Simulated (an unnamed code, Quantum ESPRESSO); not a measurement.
**BN: band edges in two programs**

How far can the band-edge numbers of BN be trusted? Compute them twice, with different programs.

Calculated with Quantum ESPRESSO 7.5 and the unnamed code; DFT LDA, scalar-relativistic, plane waves, GBRV ultrasoft pseudopotentials, in the first sound run; inputs show where later runs differ.

**1. Set-up**

The structure is orthorhombic, space group Fmm2 (No. 42). The conventional cell has a = 2.493 Å, b = 6.516 Å, c = 4.311 Å, α = 90.00°, β = 90.00°, γ = 90.00°. B has 3 N at 1.44 Å nearest. Nearest to N lie 3 B at 1.44 Å. Farther neighbours and most contacts between anions are not listed.

**2. Ground state, Quantum ESPRESSO**

The self-consistent density of the unstrained cell, on which its band runs build.

File scf.in:

```
&control
   calculation = 'scf'
   prefix = 'x'
   outdir = './tmp'
   pseudo_dir = './pseudo'
   tprnfor = .true.
   tstress = .true.
/
&system
   ibrav = 0
   nat = 2
   ntyp = 2
   ecutwfc = 45.0
   ecutrho = 270.0
   occupations = 'fixed'
   nbnd = 6
/
&electrons
   conv_thr = 1.0d-12
   mixing_beta = 0.7
   electron_maxstep = 100
/
ATOMIC_SPECIES
 B      10.8100  B.upf
 N      14.0070  N.upf
CELL_PARAMETERS angstrom
     0.000000000    3.257937798    2.155669083
     1.246631953    0.000000000    2.155669083
     1.246631953    3.257937798    0.000000000
ATOMIC_POSITIONS crystal
 B      0.000133308   0.000133308   0.999866692
 N      0.666566692   0.666566692   0.333433308
K_POINTS automatic
 10 10 10 0 0 0
```

Run with:

```
$ OMP_NUM_THREADS=1 mpirun -n 4 pw.x -nk 4 -in scf.in > scf.out
```

The log of the run:

```text
Program PWSCF v.7.5

     This program is part of the open-source Quantum ESPRESSO suite
     for quantum simulation of materials; please cite
         "P. Giannozzi et al., J. Phys.:Condens. Matter 21 395502 (2009);
         "P. Giannozzi et al., J. Phys.:Condens. Matter 29 465901 (2017);
         "P. Giannozzi et al., J. Chem. Phys. 152 154105 (2020);
     in publications or presentations arising from this work. More details at

     Message from routine setup:
     using ibrav=0 with symmetry is DISCOURAGED, use correct ibrav instead

     G-vector sticks info
     --------------------
     sticks:   dense  smooth     PW     G-vecs:    dense   smooth      PW
     Sum         659     435    167                 8877     4793    1109

     Using Slab Decomposition

     bravais-lattice index     =            0
     lattice parameter (alat)  =       7.3823  a.u.
     unit-cell volume          =     118.1652 (a.u.)^3
     number of atoms/cell      =            2
     number of atomic types    =            2
     number of electrons       =         8.00
     number of Kohn-Sham states=            6
     kinetic-energy cutoff     =      45.0000  Ry
     charge density cutoff     =     270.0000  Ry
     scf convergence threshold =      1.0E-12
     mixing beta               =       0.7000
     number of iterations used =            8  plain     mixing
     Exchange-correlation= SLA  PZ   NOGX NOGC
                           (   1   1   0   0   0   0   0)

     celldm(1)=   7.382294  celldm(2)=   0.000000  celldm(3)=   0.000000
     celldm(4)=   0.000000  celldm(5)=   0.000000  celldm(6)=   0.000000

     crystal axes: (cart. coord. in units of alat)
               a(1) = (   0.000000   0.833970   0.551810 )
               a(2) = (   0.319114   0.000000   0.551810 )
               a(3) = (   0.319114   0.833970   0.000000 )

     reciprocal axes: (cart. coord. in units 2 pi/alat)
               b(1) = ( -1.566838  0.599542  0.906109 )
               b(2) = (  1.566838 -0.599542  0.906109 )
               b(3) = (  1.566838  0.599542 -0.906109 )

     PseudoPot. # 1 for B  read from file:
     ./pseudo/B.upf
     Pseudo is Ultrasoft + core correction, Zval =  3.0
     Using radial grid of  781 points,  4 beta functions with:
                l(1) =   0
                l(2) =   0
                l(3) =   1
                l(4) =   1
     Q(r) pseudized with  8 coefficients,  rinner =    1.100   1.100   1.100

     PseudoPot. # 2 for N  read from file:
     ./pseudo/N.upf
     Pseudo is Ultrasoft + core correction, Zval =  5.0
     Using radial grid of  729 points,  4 beta functions with:
                l(1) =   0
                l(2) =   0
                l(3) =   1
                l(4) =   1
     Q(r) pseudized with  8 coefficients,  rinner =    0.900   0.900   0.900

     atomic species   valence    mass     pseudopotential
     B                 3.00    10.81000     B ( 1.00)
     N                 5.00    14.00700     N ( 1.00)

      4 Sym. Ops. (no inversion) found

   Cartesian axes

     site n.     atom                  positions (alat units)
         1        B      tau(   1) = (   0.3191140   0.8339698   0.0001471  )
         2        N      tau(   2) = (   0.3191140   0.8339698   0.7356364  )

     number of k points=   171

     Number of k-points >= 100: set verbosity='high' to print them.

     Dense  grid:     8877 G-vectors     FFT dimensions: (  40,  25,  36)

     Smooth grid:     4793 G-vectors     FFT dimensions: (  32,  24,  30)

     Initial potential from superposition of free atoms

     starting charge       7.9998, renormalised to       8.0000
     Starting wfcs are    8 randomized atomic wfcs

     per-process dynamical memory:    13.7 Mb

     Self-consistent Calculation

     iteration #  1     ecut=    45.00 Ry     beta= 0.70
     Davidson diagonalization with overlap
     ethr =  1.00E-02,  avg # of iterations =  2.7

     total energy              =     -26.59677559 Ry
     estimated scf accuracy    <       0.39994563 Ry

     iteration #  2     ecut=    45.00 Ry     beta= 0.70
     Davidson diagonalization with overlap
     ethr =  5.00E-03,  avg # of iterations =  2.0

     total energy              =     -26.69885258 Ry
     estimated scf accuracy    <       0.18761666 Ry

     iteration #  3     ecut=    45.00 Ry     beta= 0.70
     Davidson diagonalization with overlap
     ethr =  2.35E-03,  avg # of iterations =  1.8

     total energy              =     -26.73294287 Ry
     estimated scf accuracy    <       0.00136964 Ry

     iteration #  4     ecut=    45.00 Ry     beta= 0.70
     Davidson diagonalization with overlap
     ethr =  1.71E-05,  avg # of iterations =  5.3

     total energy              =     -26.73375020 Ry
     estimated scf accuracy    <       0.00051343 Ry

     iteration #  5     ecut=    45.00 Ry     beta= 0.70
     Davidson diagonalization with overlap
     ethr =  6.42E-06,  avg # of iterations =  2.3

     total energy              =     -26.73386385 Ry
     estimated scf accuracy    <       0.00002376 Ry

     iteration #  6     ecut=    45.00 Ry     beta= 0.70
     Davidson diagonalization with overlap
     ethr =  2.97E-07,  avg # of iterations =  1.9

     total energy              =     -26.73386564 Ry
     estimated scf accuracy    <       0.00000138 Ry

     iteration #  7     ecut=    45.00 Ry     beta= 0.70
     Davidson diagonalization with overlap
     ethr =  1.73E-08,  avg # of iterations =  2.1

     total energy              =     -26.73386606 Ry
     estimated scf accuracy    <          4.1E-09 Ry

     iteration #  8     ecut=    45.00 Ry     beta= 0.70
     Davidson diagonalization with overlap
     ethr =  5.10E-11,  avg # of iterations =  4.1

     total energy              =     -26.73386607 Ry
     estimated scf accuracy    <          1.5E-09 Ry

     iteration #  9     ecut=    45.00 Ry     beta= 0.70
     Davidson diagonalization with overlap
     ethr =  1.93E-11,  avg # of iterations =  1.7

     total energy              =     -26.73386607 Ry
     estimated scf accuracy    <          1.1E-10 Ry

     iteration # 10     ecut=    45.00 Ry     beta= 0.70
     Davidson diagonalization with overlap
     ethr =  1.32E-12,  avg # of iterations =  2.2

     total energy              =     -26.73386607 Ry
     estimated scf accuracy    <          9.1E-12 Ry

     iteration # 11     ecut=    45.00 Ry     beta= 0.70
     Davidson diagonalization with overlap
     ethr =  1.13E-13,  avg # of iterations =  1.3

     total energy              =     -26.73386607 Ry
     estimated scf accuracy    <          3.2E-12 Ry

     iteration # 12     ecut=    45.00 Ry     beta= 0.70
     Davidson diagonalization with overlap
     ethr =  1.00E-13,  avg # of iterations =  2.0

     total energy              =     -26.73386607 Ry
     estimated scf accuracy    <          1.1E-12 Ry

     iteration # 13     ecut=    45.00 Ry     beta= 0.70
     Davidson diagonalization with overlap
     ethr =  1.00E-13,  avg # of iterations =  1.0

     End of self-consistent calculation

     Number of k-points >= 100: set verbosity='high' to print the bands.

     highest occupied, lowest unoccupied level (ev):     4.9312    8.2569

!    total energy              =     -26.73386607 Ry
     estimated scf accuracy    <          3.3E-14 Ry

     The total energy is the sum of the following terms:
     one-electron contribution =      -7.46366733 Ry
     hartree contribution      =       7.91307927 Ry
     xc contribution           =      -8.42214902 Ry
     ewald contribution        =     -18.76112898 Ry

     convergence has been achieved in  13 iterations

     Forces acting on atoms (cartesian axes, Ry/au):

     atom    1 type  1   force =    -0.00000000   -0.00000000    0.00000111
     atom    2 type  2   force =     0.00000000    0.00000000   -0.00000111

     Total force =     0.000002     Total SCF correction =     0.000000

     Computing stress (Cartesian axis) and pressure

          total   stress  (Ry/bohr**3)                   (kbar)     P=        0.78
   0.00000436  -0.00000000  -0.00000000            0.64       -0.00       -0.00
   0.00000000   0.00000700  -0.00000000            0.00        1.03       -0.00
  -0.00000000   0.00000000   0.00000452           -0.00        0.00        0.66

     Writing all to output data dir ./tmp/x.save/ :
     XML data file, charge density, pseudopotentials, collected wavefunctions

   JOB DONE.
```

It took 5.2 s on 4 MPI ranks of Intel Xeon Platinum 8488C (Sapphire Rapids), shared host; peak memory 0.08 GiB; 20 s of CPU time.

This step gave:

* free energy: -363.7328 eV
* energy per atom: -181.8664 eV
* volume per atom: 8.755 Å³
* pressure: 0.07767 GPa
* gap on the ground-state mesh: 3.326 eV

At this level the gap is 3.33 eV on the k-mesh of the self-consistent run, which can miss the band edges.

**3. Bands over the whole zone, Quantum ESPRESSO**

Transport needs the bands over the whole zone. They are solved at fixed density on 12×12×12 points, with empty bands.

File nscf.in:

```
&control
  verbosity = 'high'
   calculation = 'nscf'
   prefix = 'x'
   outdir = './tmp'
   pseudo_dir = './pseudo'
/
&system
  nbnd = 12
   ibrav = 0
   nat = 2
   ntyp = 2
   ecutwfc = 45.0
   ecutrho = 270.0
   occupations = 'fixed'
/
&electrons
  diago_full_acc = .true.
  diago_thr_init = 1.0d-9
   conv_thr = 1.0d-12
   mixing_beta = 0.7
   electron_maxstep = 100
/
ATOMIC_SPECIES
 B      10.8100  B.upf
 N      14.0070  N.upf
CELL_PARAMETERS angstrom
     0.000000000    3.257937798    2.155669083
     1.246631953    0.000000000    2.155669083
     1.246631953    3.257937798    0.000000000
ATOMIC_POSITIONS crystal
 B      0.000133308   0.000133308   0.999866692
 N      0.666566692   0.666566692   0.333433308
K_POINTS automatic
 12 12 12 0 0 0
```

Run with:

```
$ OMP_NUM_THREADS=1 mpirun -n 4 pw.x -nk 4 -in nscf.in > nscf.out
```

The log of the run:

```text
[banner, memory and clock lines left out]
Program PWSCF v.7.5

     Atomic positions and unit cell read from directory:
     ./tmp/x.save/

     Message from routine setup:
     using ibrav=0 with symmetry is DISCOURAGED, use correct ibrav instead

     G-vector sticks info

     bravais-lattice index     =            0
     lattice parameter (alat)  =       7.3823  a.u.
     unit-cell volume          =     118.1652 (a.u.)^3
     number of atoms/cell      =            2
     number of atomic types    =            2
     number of electrons       =         8.00
     number of Kohn-Sham states=           12
     kinetic-energy cutoff     =      45.0000  Ry
     charge density cutoff     =     270.0000  Ry
     Exchange-correlation= SLA  PZ   NOGX NOGC
                           (   1   1   0   0   0   0   0)

     celldm(1)=   7.382294  celldm(2)=   0.000000  celldm(3)=   0.000000
     celldm(4)=   0.000000  celldm(5)=   0.000000  celldm(6)=   0.000000

     crystal axes: (cart. coord. in units of alat)
               a(1) = (   0.000000   0.833970   0.551810 )
               a(2) = (   0.319114   0.000000   0.551810 )
               a(3) = (   0.319114   0.833970   0.000000 )

     reciprocal axes: (cart. coord. in units 2 pi/alat)
               b(1) = ( -1.566838  0.599542  0.906109 )
               b(2) = (  1.566838 -0.599542  0.906109 )
               b(3) = (  1.566838  0.599542 -0.906109 )

     PseudoPot. # 1 for B  read from file:
     ./pseudo/B.upf
     Pseudo is Ultrasoft + core correction, Zval =  3.0
     Using radial grid of  781 points,  4 beta functions with:
                l(1) =   0
                l(2) =   0
                l(3) =   1
                l(4) =   1
     Q(r) pseudized with  8 coefficients,  rinner =    1.100   1.100   1.100

     PseudoPot. # 2 for N  read from file:
     ./pseudo/N.upf
     Pseudo is Ultrasoft + core correction, Zval =  5.0
     Using radial grid of  729 points,  4 beta functions with:
                l(1) =   0
                l(2) =   0
                l(3) =   1
                l(4) =   1
     Q(r) pseudized with  8 coefficients,  rinner =    0.900   0.900   0.900

     atomic species   valence    mass     pseudopotential
     B                 3.00    10.81000     B ( 1.00)
     N                 5.00    14.00700     N ( 1.00)

      4 Sym. Ops. (no inversion) found

   Cartesian axes

     site n.     atom                  positions (alat units)
         1        B      tau(   1) = (   0.3191140   0.8339698   0.0001471  )
         2        N      tau(   2) = (   0.3191140   0.8339698   0.7356364  )

   Crystallographic axes

     site n.     atom                  positions (cryst. coord.)
         1        B      tau(   1) = (  0.0001333  0.0001333  0.9998667  )
         2        N      tau(   2) = (  0.6665667  0.6665667  0.3334333  )

     number of k points=   280
                       cart. coord. in units 2pi/alat
        k(    1) = (   0.0000000   0.0000000   0.0000000), wk =   0.0011574
        k(    2) = (   0.1305699   0.0499618  -0.0755091), wk =   0.0092593
        k(    3) = (   0.2611397   0.0999237  -0.1510181), wk =   0.0092593
        k(    4) = (   0.3917096   0.1498855  -0.2265272), wk =   0.0092593
        k(    5) = (   0.5222795   0.1998474  -0.3020363), wk =   0.0092593
        k(    6) = (   0.6528493   0.2498092  -0.3775454), wk =   0.0092593
        [...]

                       cryst. coord.
        k(    1) = (   0.0000000   0.0000000   0.0000000), wk =   0.0011574
        k(    2) = (   0.0000000   0.0000000   0.0833333), wk =   0.0092593
        k(    3) = (   0.0000000   0.0000000   0.1666667), wk =   0.0092593
        k(    4) = (  -0.0000000  -0.0000000   0.2500000), wk =   0.0092593
        k(    5) = (   0.0000000   0.0000000   0.3333333), wk =   0.0092593
        k(    6) = (  -0.0000000  -0.0000000   0.4166667), wk =   0.0092593
        [...]

     Dense  grid:     8877 G-vectors     FFT dimensions: (  40,  25,  36)

     Smooth grid:     4793 G-vectors     FFT dimensions: (  32,  24,  30)

     Dynamical RAM for                 wfc:       0.11 MB

     Dynamical RAM for     wfc (w. buffer):       0.11 MB

     Dynamical RAM for           str. fact:       0.27 MB

     Dynamical RAM for           local pot:       0.00 MB

     Dynamical RAM for          nlocal pot:       0.15 MB

     Dynamical RAM for                qrad:       0.75 MB

     Dynamical RAM for          rho,v,vnew:       1.23 MB

     Dynamical RAM for           G-vectors:       0.54 MB

     Dynamical RAM for          h,s,v(r/c):       0.03 MB

     Dynamical RAM for          <psi|beta>:       0.00 MB

     Dynamical RAM for                 psi:       0.22 MB

     Dynamical RAM for                hpsi:       0.22 MB

     Dynamical RAM for                spsi:       0.22 MB

     Dynamical RAM for      wfcinit/wfcrot:       0.22 MB

     Dynamical RAM for           addusdens:       1.59 MB

     The potential is recalculated from file :
     ./tmp/x.save/charge-density

     Starting wfcs are    8 randomized atomic wfcs +    4 random wfcs

     Band Structure Calculation
     Davidson diagonalization with overlap

     Computing kpt #:     1  of    70 on this pool

     Computing kpt #:     2  of    70 on this pool

     Computing kpt #:     3  of    70 on this pool

     Computing kpt #:     4  of    70 on this pool

     Computing kpt #:     5  of    70 on this pool

     Computing kpt #:     6  of    70 on this pool

     Computing kpt #:     7  of    70 on this pool

     Computing kpt #:     8  of    70 on this pool

     Computing kpt #:     9  of    70 on this pool

     Computing kpt #:    10  of    70 on this pool

     Computing kpt #:    11  of    70 on this pool

     Computing kpt #:    12  of    70 on this pool

     Computing kpt #:    13  of    70 on this pool

     Computing kpt #:    14  of    70 on this pool

     Computing kpt #:    15  of    70 on this pool

     Computing kpt #:    16  of    70 on this pool

[...]
Computing kpt #:    63  of    70 on this pool

     Computing kpt #:    64  of    70 on this pool

     Computing kpt #:    65  of    70 on this pool

     Computing kpt #:    66  of    70 on this pool

     Computing kpt #:    67  of    70 on this pool

     Computing kpt #:    68  of    70 on this pool

     Computing kpt #:    69  of    70 on this pool

     Computing kpt #:    70  of    70 on this pool

     ethr =  1.00E-09,  avg # of iterations = 24.5

     End of band structure calculation

          k = 0.0000 0.0000 0.0000 (   573 PWs)   bands (ev):

   -12.9545   0.6506   3.4509   3.4546   9.8039  16.3584  16.4795  17.9668
    19.9137  30.4683  32.8320  33.0360

          k = 0.1306 0.0500-0.0755 (   587 PWs)   bands (ev):

   -12.8110   0.7653   2.8983   3.1882  10.1358  16.3681  16.9929  17.4531
    20.3612  30.2627  30.8641  32.7080

          k = 0.2611 0.0999-0.1510 (   591 PWs)   bands (ev):

   -12.3889   1.0958   1.5203   2.5476  11.0034  16.0739  16.2442  18.6169
    21.4416  27.3305  31.2171  32.0353

          k = 0.3917 0.1499-0.2265 (   599 PWs)   bands (ev):

   -11.7173  -0.2922   1.7187   1.8078  12.0553  14.3843  16.1629  20.9057
    22.6843  25.1631  29.9524  32.7858

     [... levels at further points cut ...]
          k = 0.0000 0.0000-0.9061 (   596 PWs)   bands (ev):

    -9.6996  -4.3111   0.6163   4.5626  10.9268  14.3537  16.9746  18.8457
    24.5156  26.2613  26.8499  29.3806

     highest occupied, lowest unoccupied level (ev):     4.9152    8.2569

     XML data file, pseudopotentials, collected wavefunctions
```

It took 6 s on 4 MPI ranks; peak memory 0.08 GiB; 23 s of CPU time.

Numbers from this step:

```
gap on the band mesh : 3.342 eV
```

[end of part 1 of 3]

[Launcher and loader lines and one remark on files are left out of these logs.]

[Logs are printed without paths, hosts, clocks, repeated set-up lines and the standing remarks that a program may print on its own settings, such as how far it seeks lower states.]

[Hosts, paths, dates, database ids (printed as entryN), source tags and the programs' standing remarks are cut or masked in the printed files.]
